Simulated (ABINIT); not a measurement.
## CsCu2I3 (Cmcm): a self-consistent loop beyond G0W0, cycle by cycle

Aim: iterate the self-energy on CsCu2I3 (Cmcm) and follow the gap from cycle to cycle.

Calculated with ABINIT 10.8.3; LDA and many-body steps on it, plane waves.

Report form: the programs' logs are mostly left out.

In doubt: a PseudoDojo file used here is known to give poor structures and forces, which bears on pressures, cells, forces and phonons.

### 1. Set-up

It takes space group Cmcm (No. 63, orthorhombic). Conventional cell: a = 10.548 Å, b = 13.172 Å, c = 6.097 Å, α = 90.00°, β = 90.00°, γ = 90.00°. Cs has 10 I at 3.88 to 4.47 Å nearest. Nearest to Cu lie 4 I at 2.60 to 2.70 Å. Nearest to I lie 4 Cu at 2.70 Å and 2 Cs at 4.09 Å. I has 2 Cu at 2.60 Å and 4 Cs at 3.88 to 4.47 Å nearest. Farther neighbours and most contacts between anions are not listed.

The cell and positions come from the Crystallography Open Database and are kept as given unless a step says otherwise. Spin-orbit coupling is left out unless a step names it.

### 2. Empty states on the mesh, 1×1×2 mesh, 382 bands

This step: ABINIT 10.8.3; DFT, LDA, plane waves, norm-conserving pseudopotentials.

The sums over transitions need many empty states on a uniform mesh; this step solves for them.

Input file run.abi:

```
acell 3*1.0 Angstrom
rprim 
  5.273950000000 -6.586250000000 0.000000000000
  5.273950000000 6.586250000000 0.000000000000
  0.000000000000 0.000000000000 6.097180000000
ntypat 3
znucl 55 29 53
natom 12
typat 1 1 2 2 2 2 3 3 3 3 3 3
xred 
  0.327800000000 0.672200000000 0.250000000000
  0.672200000000 0.327800000000 0.750000000000
  0.851000000000 0.851000000000 0.000000000000
  0.149000000000 0.149000000000 0.500000000000
  0.149000000000 0.149000000000 0.000000000000
  0.851000000000 0.851000000000 0.500000000000
  0.879600000000 0.120400000000 0.250000000000
  0.120400000000 0.879600000000 0.750000000000
  0.836000000000 0.598000000000 0.250000000000
  0.164000000000 0.402000000000 0.750000000000
  0.598000000000 0.836000000000 0.750000000000
  0.402000000000 0.164000000000 0.250000000000
pp_dirpath "pseudos"
pseudos "Cs.upf, Cu.upf, I.upf"
ecut 38
ngkpt 1 1 2
nshiftk 1
shiftk 0 0 0
kptopt 1
chksymbreak 0
iscf -2
irdden 1
istwfk *1
nband 382
nbdbuf 34
tolwfr 1e-09
nstep 60
prtvol 0
indata_prefix "in"
outdata_prefix "out"
tmpdata_prefix "tmp"
```

Run with:

```
$ OMP_NUM_THREADS=1 mpirun -n 32 abinit run.abi > log
```

Elapsed: 22 min, on 32 MPI ranks of AMD EPYC 7R43, shared host; peak memory 4 GiB; 12 h of CPU time.

This step gave:

```
gap                                                           : 1.751 eV
k of the valence top                                          : 0, 0, 0
k of the conduction bottom                                    : 0, 0, 0
least direct gap                                              : 1.751 eV
k points computed                                             : 2
lowest point of the top converged band, above the valence top : 37.89 eV
```

On this mesh the gap is 1.751 eV.

The density comes from a self-consistent run that is not shown.

### 3. Screening, 1×1×2 mesh, 348 bands, screening to 106.1 eV

The RPA dielectric matrix is built and inverted for each q.

This step: RPA screening on LDA, plane waves, norm-conserving pseudopotentials.

run.abi, as its differences from that of step 2:

```diff
@@ -30,10 +30,11 @@
 chksymbreak 0
-iscf -2
-irdden 1
 istwfk *1
-nband 382
-nbdbuf 34
-tolwfr 1e-09
-nstep 60
-prtvol 0
+occopt 1
+irdwfk 1
+optdriver 3
+nband 348
+ecuteps 3.9
+inclvkb 2
+awtr 1
+symchi 1
 indata_prefix "in"
```

It took 4.3 min on 32 MPI ranks; peak memory 45 GiB; 2.2 h of CPU time.

Numbers from this step:

* ε∞ with local fields, on this mesh, along the program's q direction: 6.736
* the same without local fields: 7.644
* plasma frequency: 21.04 eV
* plane waves in the screening matrix: 1029

Local fields lower ε∞ by 12 %. On a Γ-centred mesh this coarse the value itself is usually too large, while a short band sum pulls it down.

### 4. G0W0

The self-energy is evaluated for the states that the input lists, and the levels follow from it, in one-shot runs by the linearised quasiparticle equation.

This step: G0W0 on LDA, plane waves, norm-conserving pseudopotentials.

run.abi, as its differences from that of step 3:

```diff
@@ -33,8 +33,15 @@
 irdwfk 1
-optdriver 3
+optdriver 4
 nband 348
+gwcalctyp 0
+ecutsigx 38
+symsigma 1
+nkptgw 1
+kptgw 
+  0.0000000000 0.0000000000 0.0000000000
+bdgw 
+  67 70
 ecuteps 3.9
-inclvkb 2
-awtr 1
-symchi 1
+irdscr 1
+ppmodel 1
 indata_prefix "in"
```

Elapsed: 16 s, on 32 MPI ranks; peak memory 13 GiB; 8.4 min of CPU time.

Numbers from this step:

```
G0W0 gap on the points computed              : 2.926 eV
starting gap on the mesh                     : 1.751 eV
k of the valence top                         : 0, 0, 0
k of the conduction bottom                   : 0, 0, 0
Z at the valence top                         : 0.737
Z at the conduction bottom                   : 0.81
least direct G0W0 gap on the computed points : 2.926 eV
```

The gap on the mesh goes from 1.75 eV to 2.93 eV, a correction of +1.18 eV.

### 5. evGW0, cycle 1

This step: evGW0 on LDA, plane waves, norm-conserving pseudopotentials.

run.abi, as its differences from that of step 4:

```diff
@@ -35,10 +35,12 @@
 nband 348
-gwcalctyp 0
+gwcalctyp 10
 ecutsigx 38
 symsigma 1
-nkptgw 1
+nkptgw 2
 kptgw 
   0.0000000000 0.0000000000 0.0000000000
+  0.0000000000 0.0000000000 0.5000000000
 bdgw 
-  67 70
+  25 90
+  25 90
 ecuteps 3.9
```

It took 4.1 min on 32 MPI ranks; peak memory 63 GiB; 2.2 h of CPU time.

Numbers from this step:

* quasiparticle gap on the points computed: 3.242 eV
* gap of the density functional on the mesh: 1.751 eV
* k of the valence top: 0, 0, 0
* k of the conduction bottom: 0, 0, 0
* Z at the valence top: 0.737
* Z at the conduction bottom: 0.81
* least direct quasiparticle gap on the computed points: 3.242 eV

Against G0W0 in ABINIT (1×1×2 mesh, 348 bands, screening to 106.1 eV, Godby-Needs plasmon pole), the gap moves by +0.316 eV. This first cycle still uses the starting levels; it takes the full correction, at all points of the mesh, and its linearised value is 2.926 eV.

### 6. evGW0, cycle 2

The corrected levels of the last cycle go back in.

run.abi, as its differences from that of step 5:

```diff
@@ -48,2 +48,3 @@
 ppmodel 1
+irdqps 1
 indata_prefix "in"
```

Run time: 4.3 min. Hardware: 32 MPI ranks; peak memory 62 GiB; 2.2 h of CPU time.

This step gave:

- quasiparticle gap on the points computed: 3.151 eV
- gap of the density functional on the mesh: 1.751 eV
- k of the valence top: 0, 0, 0
- k of the conduction bottom: 0, 0, 0
- least direct quasiparticle gap on the computed points: 3.151 eV

Against the cycle before, the gap moves by −0.091 eV.

### 7. evGW0, cycle 3

run.abi is that of step 6.

The job ended after 4.2 min (32 MPI ranks; peak memory 62 GiB; 2.2 h of CPU time).

This step gave:

* quasiparticle gap on the points computed: 3.142 eV
* gap of the density functional on the mesh: 1.751 eV
* k of the valence top: 0, 0, 0
* k of the conduction bottom: 0, 0, 0
* least direct quasiparticle gap on the computed points: 3.142 eV

Against the cycle before, the gap moves by −0.009 eV.

### 8. Screening, 1×1×2 mesh, 348 bands, screening to 106.1 eV

This step: RPA screening on LDA, plane waves, norm-conserving pseudopotentials.

run.abi, as its differences from that of step 7:

```diff
@@ -33,18 +33,13 @@
 irdwfk 1
-optdriver 4
+optdriver 3
 nband 348
+ecuteps 3.9
+inclvkb 2
+awtr 1
+symchi 1
 gwcalctyp 10
-ecutsigx 38
-symsigma 1
-nkptgw 2
-kptgw 
-  0.0000000000 0.0000000000 0.0000000000
-  0.0000000000 0.0000000000 0.5000000000
-bdgw 
-  25 90
-  25 90
-ecuteps 3.9
-irdscr 1
-ppmodel 1
-irdqps 1
+mbpt_sciss 1.438 eV
+nqptdm 1
+qptdm 
+  0 0 0
 indata_prefix "in"
```

It took 3 min on 32 MPI ranks; peak memory 43 GiB.

This step gave:

```yaml
eps_infinity_with_local_fields_on_this_mesh_along_the_program_s_q_direction: 5.208
the_same_without_local_fields: 5.846
plasma_frequency: 21.04 eV
plane_waves_in_the_screening_matrix: 1029
```

This screening uses the functional's bands under a rigid shift, the mean opening of the cycle before.

### 9. Screening, 1×1×2 mesh, 348 bands, screening to 106.1 eV

This step: RPA screening on LDA from quasiparticle energies, plane waves, norm-conserving pseudopotentials.

run.abi, as its differences from that of step 8:

```diff
@@ -39,7 +39,7 @@
 symchi 1
+irdqps 1
 gwcalctyp 10
-mbpt_sciss 1.438 eV
 nqptdm 1
 qptdm 
-  0 0 0
+  0.0000000000 0.0000000000 0.5000000000
 indata_prefix "in"
```

Input file mrgscr.stdin:

```
2
merged
q0_SCR
out_SCR
1
```

Run with:

```
$ OMP_NUM_THREADS=1 mpirun -n 32 abinit run.abi > log; mrgscr < mrgscr.stdin
```

It took 36 s on 32 MPI ranks; peak memory 22 GiB; 19 min of CPU time.

This step gave:

- plasma frequency: 21.04 eV
- plane waves in the screening matrix: 1029

This screening reads the quasiparticle levels of the cycle before.

### 10. evGW, cycle 1

This step: evGW on LDA, plane waves, norm-conserving pseudopotentials.

run.abi, as its differences from that of step 9:

```diff
@@ -33,13 +33,18 @@
 irdwfk 1
-optdriver 3
+optdriver 4
 nband 348
+gwcalctyp 10
+ecutsigx 38
+symsigma 1
+nkptgw 2
+kptgw 
+  0.0000000000 0.0000000000 0.0000000000
+  0.0000000000 0.0000000000 0.5000000000
+bdgw 
+  25 90
+  25 90
 ecuteps 3.9
-inclvkb 2
-awtr 1
-symchi 1
+irdscr 1
+ppmodel 1
 irdqps 1
-gwcalctyp 10
-nqptdm 1
-qptdm 
-  0.0000000000 0.0000000000 0.5000000000
 indata_prefix "in"
```

Run with:

```
$ OMP_NUM_THREADS=1 mpirun -n 32 abinit run.abi > log
```

Wall time 4.7 min (32 MPI ranks); peak memory 62 GiB.

This step gave:

* quasiparticle gap on the points computed: 3.527 eV
* gap of the density functional on the mesh: 1.751 eV
* k of the valence top: 0, 0, 0
* k of the conduction bottom: 0, 0, 0
* least direct quasiparticle gap on the computed points: 3.527 eV

Against G0W0 in ABINIT (1×1×2 mesh, 348 bands, screening to 106.1 eV, Godby-Needs plasmon pole), the gap moves by +0.601 eV.

### 11. Screening, 1×1×2 mesh, 348 bands, screening to 106.1 eV

This step: RPA screening on LDA, plane waves, norm-conserving pseudopotentials.

run.abi, as its differences from that of step 10:

```diff
@@ -33,18 +33,13 @@
 irdwfk 1
-optdriver 4
+optdriver 3
 nband 348
+ecuteps 3.9
+inclvkb 2
+awtr 1
+symchi 1
 gwcalctyp 10
-ecutsigx 38
-symsigma 1
-nkptgw 2
-kptgw 
-  0.0000000000 0.0000000000 0.0000000000
-  0.0000000000 0.0000000000 0.5000000000
-bdgw 
-  25 90
-  25 90
-ecuteps 3.9
-irdscr 1
-ppmodel 1
-irdqps 1
+mbpt_sciss 1.838 eV
+nqptdm 1
+qptdm 
+  0 0 0
 indata_prefix "in"
```

Elapsed: 3.6 min, on 32 MPI ranks; peak memory 45 GiB.

This step gave:

```
ε∞ with local fields, on this mesh, along the program's q direction : 4.943
the same without local fields                                       : 5.533
plasma frequency                                                    : 21.04 eV
plane waves in the screening matrix                                 : 1029
```

This screening uses the functional's bands under a rigid shift, the mean opening of the cycle before.

### 12. Screening, 1×1×2 mesh, 348 bands, screening to 106.1 eV

This step: RPA screening on LDA from quasiparticle energies, plane waves, norm-conserving pseudopotentials.

run.abi, as its differences from that of step 11:

```diff
@@ -39,7 +39,7 @@
 symchi 1
+irdqps 1
 gwcalctyp 10
-mbpt_sciss 1.838 eV
 nqptdm 1
 qptdm 
-  0 0 0
+  0.0000000000 0.0000000000 0.5000000000
 indata_prefix "in"
```

mrgscr.stdin is that of step 9.

Run with:

```
$ OMP_NUM_THREADS=1 mpirun -n 32 abinit run.abi > log; mrgscr < mrgscr.stdin
```

It took 39 s on 32 MPI ranks; peak memory 22 GiB; 20 min of CPU time.

This step gave:

| Quantity | Value |
| --- | --- |
| plasma frequency | 21.04 eV |
| plane waves in the screening matrix | 1029 |

This screening reads the quasiparticle levels of the cycle before.

### 13. evGW, cycle 2

This step: evGW on LDA, plane waves, norm-conserving pseudopotentials.

run.abi, as its differences from that of step 12:

```diff
@@ -33,13 +33,18 @@
 irdwfk 1
-optdriver 3
+optdriver 4
 nband 348
+gwcalctyp 10
+ecutsigx 38
+symsigma 1
+nkptgw 2
+kptgw 
+  0.0000000000 0.0000000000 0.0000000000
+  0.0000000000 0.0000000000 0.5000000000
+bdgw 
+  25 90
+  25 90
 ecuteps 3.9
-inclvkb 2
-awtr 1
-symchi 1
+irdscr 1
+ppmodel 1
 irdqps 1
-gwcalctyp 10
-nqptdm 1
-qptdm 
-  0.0000000000 0.0000000000 0.5000000000
 indata_prefix "in"
```

Run with:

```
$ OMP_NUM_THREADS=1 mpirun -n 32 abinit run.abi > log
```

It took 4.8 min on 32 MPI ranks; peak memory 62 GiB; 2.5 h of CPU time.

This step gave:

```
quasiparticle gap on the points computed              : 3.598 eV
gap of the density functional on the mesh             : 1.751 eV
k of the valence top                                  : 0, 0, 0
k of the conduction bottom                            : 0, 0, 0
least direct quasiparticle gap on the computed points : 3.598 eV
```

Against the cycle before, the gap moves by +0.071 eV.

### 14. The runs together

Times are wall times on 32 MPI ranks of AMD EPYC 7R43, shared host, good to a factor of about two. A run's time includes the screening step that it read.

```csv
run,mesh,bands,screening cutoff (eV),DFT gap (eV),gap on the mesh (eV),direct (eV),ε∞ used,time
G0W0,1×1×2,348,106.1,1.751,2.926,2.926,6.74,4.5 min
"evGW0, cycle 1",1×1×2,348,106.1,1.751,3.242,3.242,6.74,8.4 min
"evGW0, cycle 2",1×1×2,348,106.1,1.751,3.151,3.151,6.74,8.5 min
"evGW0, cycle 3",1×1×2,348,106.1,1.751,3.142,3.142,6.74,8.5 min
"evGW, cycle 1",1×1×2,348,106.1,1.751,3.527,3.527,5.21,8.4 min
"evGW, cycle 2",1×1×2,348,106.1,1.751,3.598,3.598,4.94,9.1 min
```

### 15. Results

| Item | Value |
| --- | --- |
| G0W0 | 2.926 eV |
| evGW0, cycle 1 | 3.242 eV |
| evGW0, cycle 2 | 3.151 eV |
| evGW0, cycle 3 | 3.142 eV |
| evGW, cycle 1 | 3.527 eV |
| evGW, cycle 2 | 3.598 eV |
| known limits | not at the basis limit; d shell near the gap, gap tends to lie low; no spin-orbit coupling; coarse k mesh |

In words: Only the bands that the input lists are updated; the others, empty or deep, keep the functional's energies or take a rigid shift. The evGW loop starts from the last levels of evGW0, so its cycles and time come on top of those. evGW0 ends at 3.14 eV, +0.22 eV from G0W0, after 3 cycles that took 13 min beside the first screening; the last moved the gap by 0.009 eV. evGW ends at 3.60 eV, +0.67 eV from G0W0, after 2 cycles that took 17 min beside the first screening; the last moved the gap by 0.071 eV, so the loop had not settled. The first cycle of evGW0 takes the full correction, without the factor Z, so it overshoots the one-shot value. Bands and cutoff are finite, so the gap is not at the basis limit. The miss can reach some tenths of an eV and take either sign; the mesh is an error of its own. In the G0W0 runs levels were corrected at 1 k point alone, so a gap called «on the mesh» is the least over those, and an edge elsewhere would be missed. The 1×1×2 mesh is coarse for this cell, which bears on the long-range parts of exchange and screening. In the updated screening the q = 0 part is built from Kohn-Sham bands under a rigid shift, the other q from the quasiparticle levels. A d shell, filled or nearly so, lies near the gap. One-shot GW converges very slowly in bands there, not always from below, and on a semilocal start the gap tends to come out low; starts rich in exact exchange can overshoot instead. The many-body steps are scalar-relativistic: spin-orbit coupling is not in them.

[Paths, hosts, dates, memory and timing lines, banners, echoed tables and standing remarks are left out of the program output.]

[Logs are printed without paths, hosts, clocks, repeated set-up lines and the standing remarks that a program may print on its own settings, such as how far it seeks lower states.]

[Runs of the session that timed out or met a known fault of the program may be left out.]

[Hosts, paths, dates, database ids (printed as entryN), source tags and the programs' standing remarks are cut or masked in the printed files.]

[G0W0 gaps are taken among the corrected bands and points alone; a level outside them can change the order at an edge.]

[Where the unnamed code stands beside ABINIT at settings called matched, ABINIT's density can come from a denser mesh and the files from another edition; pairs whose starting gaps differed by over 0.03 eV were left out, so agreement reads better than it is.]
